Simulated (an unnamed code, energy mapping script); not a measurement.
# Spin model of CaMn2As2 from collinear orders, part 2 of 2

How strongly do the moments of CaMn2As2 couple under r²SCAN? The plan is to run several orders and fit a Heisenberg model.

r²SCAN; plane waves, collinear spin, no spin–orbit coupling.

So far. Step 4 (Run 3 (parallel; cell B, 10 atoms)): The run ends ferromagnetic. For each magnetic atom its energy differs from the parallel run of the first cell by 1.28 meV, an error that one common reference would have brought in. Step 5 (Run 4 (compensated +−+−; cell B, 10 atoms)): The run ends antiferromagnetic, 299.74 meV a magnetic atom below the parallel order of its cell (energies taken at zero occupation width, not the printed F).

In doubt: warnings of the run leave room for a lower electronic state (steps 6, 7, 8, 9), so energies may not be the lowest and differences between runs may mislead.

**6. Run 5 (compensated +−−+; cell B, 10 atoms)**

This order reverses 2 of the 3 neighbours at 2.82 Å, 4 of the 6 neighbours at 4.00 Å and 0 of the 3 neighbours at 4.89 Å, counted for an average magnetic atom.

Contents of input.yaml:

```yaml
crystal:
  lattice:
    - [-4.000337713, 0.0, 0.0]
    - [1.0e-09, 6.928788166, 0.0]
    - [2.000168856, -3.464394083, -6.995535]
  atoms:
    - { symbol: Ca, position: [0.0, 0.0, 0.0] }
    - { symbol: Ca, position: [0.5, 0.5, 0.0] }
    - { symbol: Mn, position: [0.6920655, 0.025398833, 0.384131], spin: 3.5 }
    - { symbol: Mn, position: [0.1920655, 0.525398833, 0.384131], spin: -3.5 }
    - { symbol: Mn, position: [0.3079345, 0.974601167, 0.615869], spin: -3.5 }
    - { symbol: Mn, position: [0.8079345, 0.474601167, 0.615869], spin: 3.5 }
    - { symbol: As, position: [0.135450499, 0.802117166, 0.270901] }
    - { symbol: As, position: [0.6354505, 0.302117167, 0.270901] }
    - { symbol: As, position: [0.8645495, 0.197882834, 0.729099] }
    - { symbol: As, position: [0.3645495, 0.697882833, 0.729099] }
magnetization:
  spin_polarized: true
kpoints:
  mp_grid: { grid: [8, 5, 8] }
hamiltonian:
  xc: r2scan
scf:
  occupations: { method: fermi_dirac, width: 0.1 }
output:
  eigenvalues: true
```

Launch:

```bash
$ dft run input.yaml --threads 4 --pin off --max-ram 8192MiB --backend cpu --events-out ev --progress --plain --runs-dir out
```

Numbers of over 12 decimals in the logs are rounded to 6 here.

What it wrote:

```text
[...]
Crystal: 10 atoms, lattice volume = 193.899 Å³
Basis set: ecut = 500 eV, 4935 PW (Γ), exchange–correlation on 120×216×240 points (64 copies of the dense FFT grid, shifted against one another)
Bands: 93, of which v1, the nominal top of the filled ones, is band 70 counted from 1 (69 counted from 0)
Symmetry: 4 space group operations
[...]
k-points: 93 of 320
[...]
k-point 0 ↑: bands = [... 66 lower, 10.6282, 10.9592, 10.9944, 11.1755, 12.0417, 12.6284, 12.7447, 13.2701, ... 19 higher]
  k-point 1 ↑: bands = [... 66 lower, 10.6368, 10.9166, 11.0162, 11.1596, 12.0724, 12.4845, 12.7298, 13.3130, ... 19 higher]
  k-point 2 ↑: bands = [... 66 lower, 10.4325, 10.8472, 11.0330, 11.0980, 12.1398, 12.3307, 12.6995, 13.2417, ... 19 higher]
  k-point 92 ↓: bands = [... 66 lower, 9.4806, 9.5430, 10.0393, 10.7680, 11.9259, 12.0184, 12.6349, 12.7873, ... 19 higher]
[key lines of the parts left out:]
SCF converged after 18 iterations
Magnetization: 0.0000 μB (70.0000 up, 70.0000 down)
Free energy (F): -38725.930816 eV
Fermi energy:    11.515078 eV
```

Run time: 2.2 min. Hardware: 4 threads of Arm Neoverse V1, shared host; peak memory 2.9 GiB; 8.6 min of CPU time.

The run ends antiferromagnetic, 454.65 meV a magnetic atom below the parallel order of its cell (energies taken at zero occupation width, not the printed F).

**7. Uncompensated +++− start in cell B (10 atoms)**

This order reverses 1.5 of the 3 neighbours at 2.82 Å, 2 of the 6 neighbours at 4.00 Å and 1.5 of the 3 neighbours at 4.89 Å, counted for an average magnetic atom.

Changes to input.yaml since step 6:

```diff
@@ -9,5 +9,5 @@
     - { symbol: Mn, position: [0.6920655, 0.025398833, 0.384131], spin: 3.5 }
-    - { symbol: Mn, position: [0.1920655, 0.525398833, 0.384131], spin: -3.5 }
-    - { symbol: Mn, position: [0.3079345, 0.974601167, 0.615869], spin: -3.5 }
-    - { symbol: Mn, position: [0.8079345, 0.474601167, 0.615869], spin: 3.5 }
+    - { symbol: Mn, position: [0.1920655, 0.525398833, 0.384131], spin: 3.5 }
+    - { symbol: Mn, position: [0.3079345, 0.974601167, 0.615869], spin: 3.5 }
+    - { symbol: Mn, position: [0.8079345, 0.474601167, 0.615869], spin: -3.5 }
     - { symbol: As, position: [0.135450499, 0.802117166, 0.270901] }
```

What it wrote:

```text
[...]
Crystal: 10 atoms, lattice volume = 193.899 Å³
Basis set: ecut = 500 eV, 4935 PW (Γ), exchange–correlation on 120×216×240 points (64 copies of the dense FFT grid, shifted against one another)
Bands: 93, of which v1, the nominal top of the filled ones, is band 70 counted from 1 (69 counted from 0)
Symmetry: 2 space group operations
[...]
k-point 0 ↑: bands = [... 66 lower, 9.1666, 9.2159, 10.2736, 10.2818, 10.7071, 11.3009, 11.8007, 12.1489, ... 19 higher]
  k-point 1 ↑: bands = [... 66 lower, 9.1849, 9.2124, 10.2273, 10.2857, 10.6722, 11.3002, 11.5183, 12.1481, ... 19 higher]
  k-point 2 ↑: bands = [... 66 lower, 9.2252, 9.2310, 10.0610, 10.2920, 10.6420, 11.0075, 11.3067, 12.0908, ... 19 higher]
  k-point 92 ↓: bands = [... 66 lower, 11.6899, 11.9697, 12.0336, 12.5326, 12.8303, 13.0132, 13.1289, 13.2031, ... 19 higher]
[key lines of the parts left out:]
SCF converged after 20 iterations
Magnetization: 8.9415 μB (74.4707 up, 65.5293 down)
Free energy (F): -38725.336544 eV
Fermi energy:    11.620263 eV
```

Elapsed: 6.6 min, on 4 threads; peak memory 3.1 GiB; 26 min of CPU time.

The run ends ferrimagnetic, 289.62 meV a magnetic atom below the parallel order of its cell (energies taken at zero occupation width, not the printed F).

**8. Parallel start in cell C (10 atoms)**

A new cell needs its own zero of energy.

This run holds the same structure in another cell (b 6.929 → 4.000 Å, c 8.059 → 13.991 Å, α 115.5 → 90.0°, β 104.4 → 90.0°, γ 90.0 → 120.0°).

Contents of input.yaml:

```yaml
crystal:
  lattice:
    - [4.000337713, 0.0, 0.0]
    - [-2.000168856, 3.464394083, 0.0]
    - [0.0, 0.0, 13.99107]
  atoms:
    - { symbol: Ca, position: [0.0, 0.0, 0.0] }
    - { symbol: Ca, position: [0.0, 0.0, 0.5] }
    - { symbol: Mn, position: [0.333333333, 0.666666667, 0.3079345], spin: 3.5 }
    - { symbol: Mn, position: [0.333333333, 0.666666667, 0.8079345], spin: 3.5 }
    - { symbol: Mn, position: [0.666666667, 0.333333333, 0.1920655], spin: 3.5 }
    - { symbol: Mn, position: [0.666666667, 0.333333333, 0.6920655], spin: 3.5 }
    - { symbol: As, position: [0.666666667, 0.333333333, 0.3645495] }
    - { symbol: As, position: [0.666666667, 0.333333333, 0.8645495] }
    - { symbol: As, position: [0.333333333, 0.666666667, 0.1354505] }
    - { symbol: As, position: [0.333333333, 0.666666667, 0.6354505] }
magnetization:
  spin_polarized: true
kpoints:
  mp_grid: { grid: [9, 9, 3] }
hamiltonian:
  xc: r2scan
scf:
  occupations: { method: fermi_dirac, width: 0.1 }
output:
  eigenvalues: true
```

What it wrote:

```text
[...]
Crystal: 10 atoms, lattice volume = 193.899 Å³
Basis set: ecut = 500 eV, 4941 PW (Γ), exchange–correlation on 120×120×432 points (64 copies of the dense FFT grid, shifted against one another)
Bands: 93, of which v1, the nominal top of the filled ones, is band 70 counted from 1 (69 counted from 0)
Symmetry: 24 space group operations
[...]
k-points: 31 of 243
[...]
k-point 0 ↑: bands = [... 66 lower, 8.9318, 8.9318, 8.9656, 8.9656, 11.0098, 11.7354, 11.7354, 12.1714, ... 19 higher]
  k-point 1 ↑: bands = [... 66 lower, 8.9405, 8.9405, 8.9574, 8.9574, 11.3047, 11.7945, 11.7945, 11.9683, ... 19 higher]
  k-point 2 ↑: bands = [... 66 lower, 8.9138, 8.9400, 8.9484, 8.9973, 11.0485, 11.0615, 11.4920, 11.5655, ... 19 higher]
  k-point 30 ↓: bands = [... 66 lower, 12.2140, 12.2140, 12.9790, 13.0527, 13.2818, 13.2818, 13.4306, 13.4306, ... 19 higher]
[key lines of the parts left out:]
SCF converged after 22 iterations
Magnetization: 15.8062 μB (77.9031 up, 62.0969 down)
Free energy (F): -38724.252852 eV
Fermi energy:    11.614280 eV
```

It took 81 s on 4 threads; peak memory 1.8 GiB; 5.3 min of CPU time.

The run ends ferromagnetic. For each magnetic atom its energy differs from the parallel run of the first cell by 0.28 meV, an error that one common reference would have brought in.

**9. Run 8 (compensated +−+−; cell C, 10 atoms)**

This order reverses 0 of the 3 neighbours at 2.82 Å, 0 of the 6 neighbours at 4.00 Å and 0 of the 3 neighbours at 4.89 Å, counted for an average magnetic atom.

Changes to input.yaml since step 8:

```diff
@@ -9,5 +9,5 @@
     - { symbol: Mn, position: [0.333333333, 0.666666667, 0.3079345], spin: 3.5 }
-    - { symbol: Mn, position: [0.333333333, 0.666666667, 0.8079345], spin: 3.5 }
+    - { symbol: Mn, position: [0.333333333, 0.666666667, 0.8079345], spin: -3.5 }
     - { symbol: Mn, position: [0.666666667, 0.333333333, 0.1920655], spin: 3.5 }
-    - { symbol: Mn, position: [0.666666667, 0.333333333, 0.6920655], spin: 3.5 }
+    - { symbol: Mn, position: [0.666666667, 0.333333333, 0.6920655], spin: -3.5 }
     - { symbol: As, position: [0.666666667, 0.333333333, 0.3645495] }
```

What it wrote:

```text
[...]
Crystal: 10 atoms, lattice volume = 193.899 Å³
Basis set: ecut = 500 eV, 4941 PW (Γ), exchange–correlation on 120×120×432 points (64 copies of the dense FFT grid, shifted against one another)
Bands: 93, of which v1, the nominal top of the filled ones, is band 70 counted from 1 (69 counted from 0)
Symmetry: 12 space group operations
[...]
k-points: 31 of 243
[...]
k-point 0 ↑: bands = [... 66 lower, 11.6949, 11.8204, 12.1451, 12.1451, 12.5759, 12.5759, 13.1757, 13.1757, ... 19 higher]
  k-point 1 ↑: bands = [... 66 lower, 11.7185, 11.7205, 12.0690, 12.0690, 12.6531, 12.6531, 13.1756, 13.1756, ... 19 higher]
  k-point 2 ↑: bands = [... 66 lower, 11.6348, 11.6763, 11.8592, 11.8895, 11.9895, 12.5031, 12.8031, 13.1606, ... 19 higher]
  k-point 30 ↓: bands = [... 66 lower, 9.1936, 10.2561, 10.2561, 10.9763, 11.2893, 11.8517, 12.1411, 12.1411, ... 19 higher]
[key lines of the parts left out:]
SCF converged after 22 iterations
Magnetization: 0.0000 μB (70.0000 up, 70.0000 down)
Free energy (F): -38724.405247 eV
Fermi energy:    11.564479 eV
```

It took 55 s on 4 threads; peak memory 1.8 GiB; 3.6 min of CPU time.

The run ends antiferromagnetic, 41.03 meV a magnetic atom below the parallel order of its cell (energies taken at zero occupation width, not the printed F).

**10. The fit**

Each energy difference is a sum of couplings weighted by the pairs that the order reverses. A few near shells are fitted to the differences by least squares. Energies are those extrapolated to zero occupation width, not the free energies F.

The orders that converged (zero: parallel moments in the same cell):

```
                       order  atoms  energy (meV a magnetic atom)  moments (μB)  moments kept as typed  opposed neighbours at 2.82, 4.00, 4.89 Å
          parallel in cell A      5                          0.00          3.58                    yes                                   0, 0, 0
    compensated +− in cell A      5                       -478.26          3.70                    yes                                   3, 0, 3
          parallel in cell B     10                          0.00          3.58                    yes                                   0, 0, 0
  compensated +−+− in cell B     10                       -299.74          3.71                    yes                                   1, 4, 3
  compensated +−−+ in cell B     10                       -454.65          3.71                    yes                                   2, 4, 0
uncompensated +++− in cell B     10                       -289.62  3.54 to 3.78                    yes                               1.5, 2, 1.5
          parallel in cell C     10                          0.00          3.58                    yes                                   0, 0, 0
  compensated +−+− in cell C     10                        -41.03          3.44                    yes                                   0, 0, 0
```

The Heisenberg fit (each pair counts twice, positive J is ferromagnetic):

```
 pair  distance (Å)  neighbours  J (meV)
Mn–Mn          2.82           3    -75.2
Mn–Mn          4.00           6    -17.0
Mn–Mn          4.89           3     3.02
Mn–Mn          5.85           3    -6.84
```

These orders cannot tell some unfitted shells from fitted ones: the value at 2.82 Å holds J(2.82) + 2 J(6.32) − 0.33 J(7.00), the value at 4.00 Å holds J(4.00) + J(6.93) + 0.5 J(7.00), the value at 4.89 Å holds J(4.89) − 0.33 J(7.00) and the value at 5.85 Å holds J(5.85) + 0.67 J(7.00); other unfitted shells add to the values wholly or in part. No temperature is drawn.

Limits of this fit: some orders are gapless and others have a gap; open shells started apart.

**11. Against another level**

The first set of orders, under PBE, took 35 min of CPU time summed over its finished orders (seed run apart), these 73 min.

```
        quantity  this set  first set
J at 2.82 Å, meV     -75.2      -31.9
J at 4.00 Å, meV     -17.0      0.809
J at 4.89 Å, meV      3.02       4.31
J at 5.85 Å, meV     -6.84      -5.99
```

The coupling that led in the first set goes from -31.9 to -75.2 meV.

**12. Outcome**

| Property | Result |
| --- | --- |
| lowest order tried | compensated +− in cell A |
| largest fitted value (a combination of shells), Mn–Mn at 2.82 Å | -75.2 meV |

**Reading.** Of the orders tried, CaMn2As2 prefers the order “compensated +− in cell A” under r²SCAN, with 3 of 3 neighbours at 2.82 Å, 0 of 6 neighbours at 4.00 Å and 3 of 3 neighbours at 4.89 Å opposed. The coupling at 2.82 Å is 2.4 times that of the first set, at 2.1 times the CPU time. The largest fitted value is -75 meV, at 2.82 Å. It is a combination of shells that these orders cannot split, so neither its size nor its sign can be laid on that pair alone. The orders also reverse pairs at 6.32 Å, which are not fitted, so the fitted values hold their part too. The 5 differences hold only 4 independent equations for a pair model, so the fit of 4 couplings has none to spare and its small miss tests the pair form alone. In the fitted orders moments change by up to 5.5 % against the parallel run of the same cell, so the mapping is rough. With a near shell that the orders cannot separate, no temperature is given. The fit is in doubt: some orders are gapless and others have a gap and open shells started apart. The couplings are then rough, the small ones most of all.

[Logs and program files are shortened in this print: banners, set-up blocks, solver, clock and traceback lines can be left out without a mark of their own.]

[Logs are printed without paths, hosts, clocks, repeated set-up lines and the standing remarks that a program may print on its own settings, such as how far it seeks lower states.]

[Hosts, paths, dates, database ids (printed as entryN), source tags and the programs' standing remarks are cut or masked in the printed files.]

[Where a cell is said to come from a database of computed structures, the database is the Materials Project.]
